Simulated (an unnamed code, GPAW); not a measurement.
# Dielectric function and optical constants of YFeS3 (model structure), part 3 of 3

Aim: the dielectric function of YFeS3 (model structure), and the optical constants that follow from it. The cell was made here by substitution or stacking, whether or not such a phase is known. It was built so: All La replaced by Y and O replaced by S in the Pm-3m structure of LaFeO3. The cell is first relaxed with the unnamed code.

GPAW 26.7.0; DFT, RPBE, plane-wave PAW (GPAW data sets), scalar-relativistic, RPA, optical limit.

So far. Step 3 (Ground state): There are states at the Fermi level within the smearing, so the occupations stay smeared and the carriers get a Drude term.

**5. Dielectric function, RPA**

Local fields let the induced charge screen the field inside the cell, which as a rule lowers ε, most along directions where the density is uneven.

This step: DFT, RPBE, plane-wave PAW (GPAW data sets), scalar-relativistic, RPA, optical limit (GPAW 26.7.0).

Contents of df.py:

```python
from gpaw.response.df import DielectricFunction

df = DielectricFunction('full.gpw', frequencies={'type': 'nonlinear', 'domega0': 0.03, 'omega2': 8},
                        ecut=50,
                        eta=0.2,
                        nbands=51,
                        rate=0.05,
                        txt='df.txt')
for direction in ['x']:
    df.get_dielectric_function(xc='RPA', direction=direction, filename=f'df_{direction}.csv')
```

Command:

```sh
$ OMP_NUM_THREADS=1 python df.py
```

What it wrote:

```text
Using integrator: PointIntegrator
NonLinearFrequencyDescriptor(from 0.000 to 65.392 eV, 498 points)
Nonperiodic BCs:  [False False False]
Using integrator: PointIntegrator
NonLinearFrequencyDescriptor(from 0.000 to 65.392 eV, 498 points)
Nonperiodic BCs:  [False False False]
Using integrator: PointIntegrator

Calculating chi0 body with:
    Ground state adapter containing:
    Number of spins: 2
    Number of kpoints: 512
    Number of irreducible kpoints: 35
    Number of completely occupied states: 13
    Number of partially occupied states: 21

    Linear response parametrization:
    q_c: [0.0, 0.0, 0.0]
    Number of frequency points: 498
    Planewave cutoff: 50.0
    Number of bands: 51
    Number of planewaves: 81
    Broadening (eta): 0.2

Integrating chi0 body.

Symmetries of q_c:
    Direct symmetries (Uq -> q): 48
    Indirect symmetries (TUq -> q): 0
In total 48 allowed symmetries.

35 groups of equivalent kpoints. 93.1640625% reduction.

Integral kind: spectral function

Calculating chi0 optical extensions with:
    Ground state adapter containing:
    Number of spins: 2
    Number of kpoints: 512
    Number of irreducible kpoints: 35
    Number of completely occupied states: 13
    Number of partially occupied states: 21

    Linear response parametrization:
    Number of frequency points: 498
    Planewave cutoff: 50.0
    Number of bands: 51
    Number of planewaves: 81
    Broadening (eta): 0.2
Integrating chi0 head and wings.

Symmetries of q_c:
    Direct symmetries (Uq -> q): 48
    Indirect symmetries (TUq -> q): 0
In total 48 allowed symmetries.

35 groups of equivalent kpoints. 93.1640625% reduction.

Integral kind: spectral function wings

Calculating drude chi0 with:
    Number of frequency points:498
    Plasma frequency decay rate: 0.05 eV

    Ground state adapter containing:
    Number of spins: 2
    Number of kpoints: 512
    Number of irreducible kpoints: 35
    Number of completely occupied states: 13
    Number of partially occupied states: 21

Symmetries of q_c:
    Direct symmetries (Uq -> q): 48
    Indirect symmetries (TUq -> q): 0
In total 48 allowed symmetries.

35 groups of equivalent kpoints. 93.1640625% reduction.

Integral kind: intraband
Plasma frequency:
[[3.1+0.j 0. +0.j 0. +0.j]
 [0. +0.j 3.1+0.j 0. +0.j]
 [0. +0.j 0. +0.j 3.1+0.j]]
```

Sum at mesh points, not converged in k. Table of Im ε, E ∥ x by photon energy; read off at these points:

```csv
photon energy (eV),"Im ε, E ∥ x"
1.0,12.3
2.0,7.38
3.0,10.9
4.0,6.43
5.0,4.60
6.0,3.21
6.9,4.25
7.0,4.21
8.0,3.35
9.0,3.88
10.0,3.46
11.0,2.79
12.0,1.79
13.0,1.31
14.0,1.09
15.0,1.05
16.0,0.966
17.0,0.909
```

Values under 1 per cm are given as 1; sum at mesh points, not converged in k. Absorption coefficient, E ∥ x against photon energy:

```csv
photon energy (eV),"absorption coefficient, E ∥ x (1/cm)"
1.01,2.9e5
1.99,2.8e5
3.02,6.2e5
3.98,7.4e5
4.98,7.6e5
6.02,6.2e5
6.99,9.0e5
8.03,9.6e5
9.02,1.2e6
10.03,1.4e6
11.03,1.5e6
12.02,1.4e6
13.00,1.2e6
14.04,1.1e6
14.96,1.1e6
16.03,1.1e6
16.96,1.1e6
```

Sum at mesh points, not converged in k. The loss function −Im 1/ε at q → 0, E ∥ x by energy loss; read off at these points:

```csv
energy loss (eV),"loss function −Im 1/ε at q → 0, E ∥ x"
0.50,0.0209
1.00,0.0751
1.50,0.111
2.00,0.0884
2.50,0.0752
3.00,0.0842
3.50,0.109
4.00,0.155
4.50,0.187
5.00,0.217
5.50,0.298
5.66,0.313
6.00,0.260
6.50,0.219
7.00,0.221
7.50,0.245
8.00,0.289
8.50,0.257
9.00,0.249
9.50,0.254
10.00,0.285
10.50,0.325
11.00,0.331
11.50,0.391
12.00,0.466
12.50,0.581
13.00,0.714
13.50,0.771
14.00,0.888
14.50,0.928
15.00,0.954
15.50,1.00
16.00,1.03
16.50,1.09
17.00,1.07
17.50,1.08
```

Sum at mesh points, not converged in k. The reflectivity at normal incidence, E ∥ x by photon energy; read off at these points:

```csv
photon energy (eV),"reflectivity at normal incidence, E ∥ x (%)"
0.50,76.7
1.00,52.6
1.50,30.5
2.00,30.6
2.50,33.8
3.00,39.2
3.50,40.5
4.00,35.4
4.50,31.4
5.00,29.1
5.50,24.0
6.00,17.9
6.50,19.8
7.00,23.5
7.50,24.4
8.00,21.8
8.50,20.6
9.00,23.6
9.50,27.8
10.00,28.6
10.50,29.4
11.00,31.1
11.40,34.2
11.50,33.7
12.00,31.9
12.50,30.8
13.00,24.9
13.50,23.8
14.00,21.7
14.50,18.0
15.00,17.0
15.50,17.0
16.00,15.9
16.50,14.7
17.00,13.5
17.50,14.7
```

Sum at mesh points, not converged in k. Table of Im ε, E ∥ x by photon energy; read off at these points:

```csv
photon energy (eV),without local fields,with local fields
0.50,26.2,26.1
1.00,12.3,12.3
1.50,7.32,7.21
2.00,7.77,7.38
2.50,9.63,8.83
2.90,12.4,11.1
3.00,12.2,10.9
3.50,10.2,9.16
4.00,7.20,6.43
4.50,5.94,5.36
5.00,5.02,4.60
5.50,3.75,3.34
6.00,3.75,3.21
6.50,4.51,3.73
6.82,4.86,4.23
7.00,4.75,4.21
7.50,4.29,3.98
8.00,3.77,3.35
8.50,4.40,3.55
9.00,5.32,3.88
9.09,5.41,3.97
9.50,5.04,3.93
10.00,4.36,3.46
10.50,3.51,2.95
11.00,3.08,2.79
11.50,2.27,2.12
12.00,1.97,1.79
12.50,1.67,1.43
13.00,1.72,1.31
13.50,1.54,1.23
14.00,1.37,1.09
14.50,1.34,1.08
15.00,1.11,1.05
15.50,0.939,0.999
16.00,0.785,0.966
16.50,0.639,0.906
17.00,0.550,0.909
17.50,0.432,0.914
```

Optical constants at common wavelengths, from n + ik = √ε:

```csv
wavelength (nm),n,k,R (%),1/α
1064,1.97,2.266,43.5,37 nm
800,2.47,1.478,30.5,43 nm
532,2.88,1.396,32.3,30 nm
405,2.64,2.031,39.2,16 nm
365,2.29,2.135,40.5,14 nm
308,1.76,1.804,35.2,14 nm
193,1.70,1.070,19.4,14 nm
```

A polished face would reflect 32 % of daylight and look faintly blue (CIE x = 0.298, y = 0.311 under D65).

**6. Summary of results**

At this level (RPBE, RPA) YFeS3 is a metal. The mesh is too coarse to trust the carriers' weight, the reflectivity or the colour to better than tens of per cent. The cell grew by 1.1 % in volume. A polished face would reflect 32 % of daylight and look faintly blue (CIE x = 0.298, y = 0.311 under D65). The carriers' damping of 0.05 eV is typed, not computed; it shapes the response at the lowest energies. The magnetic state comes from one start and need not be the lowest. The curves end at 18 eV, about where the summed bands run out. In this version of GPAW the matrix elements of the optical limit are incomplete, which can lower ε − 1 by up to a tenth where first-row anions or d states rule, and shift it by more in d metals. GPAW's carrier term has the form −ωp²/(ω + i·rate)², which damps like twice the rate and fails at low energy, so the curves leave the lowest energies out. The sum runs over mesh points 0.17 Å⁻¹ apart with no interpolation, so peaks are partly noise of the mesh, and the Drude plasma energy, a sum over the Fermi surface, isn't converged.

[Machine, clock and banner lines and Python warnings are left out of the logs.]

[Logs are printed without paths, hosts, clocks, repeated set-up lines and the standing remarks that a program may print on its own settings, such as how far it seeks lower states.]

[Hosts, paths, dates, database ids (printed as entryN), source tags and the programs' standing remarks are cut or masked in the printed files.]
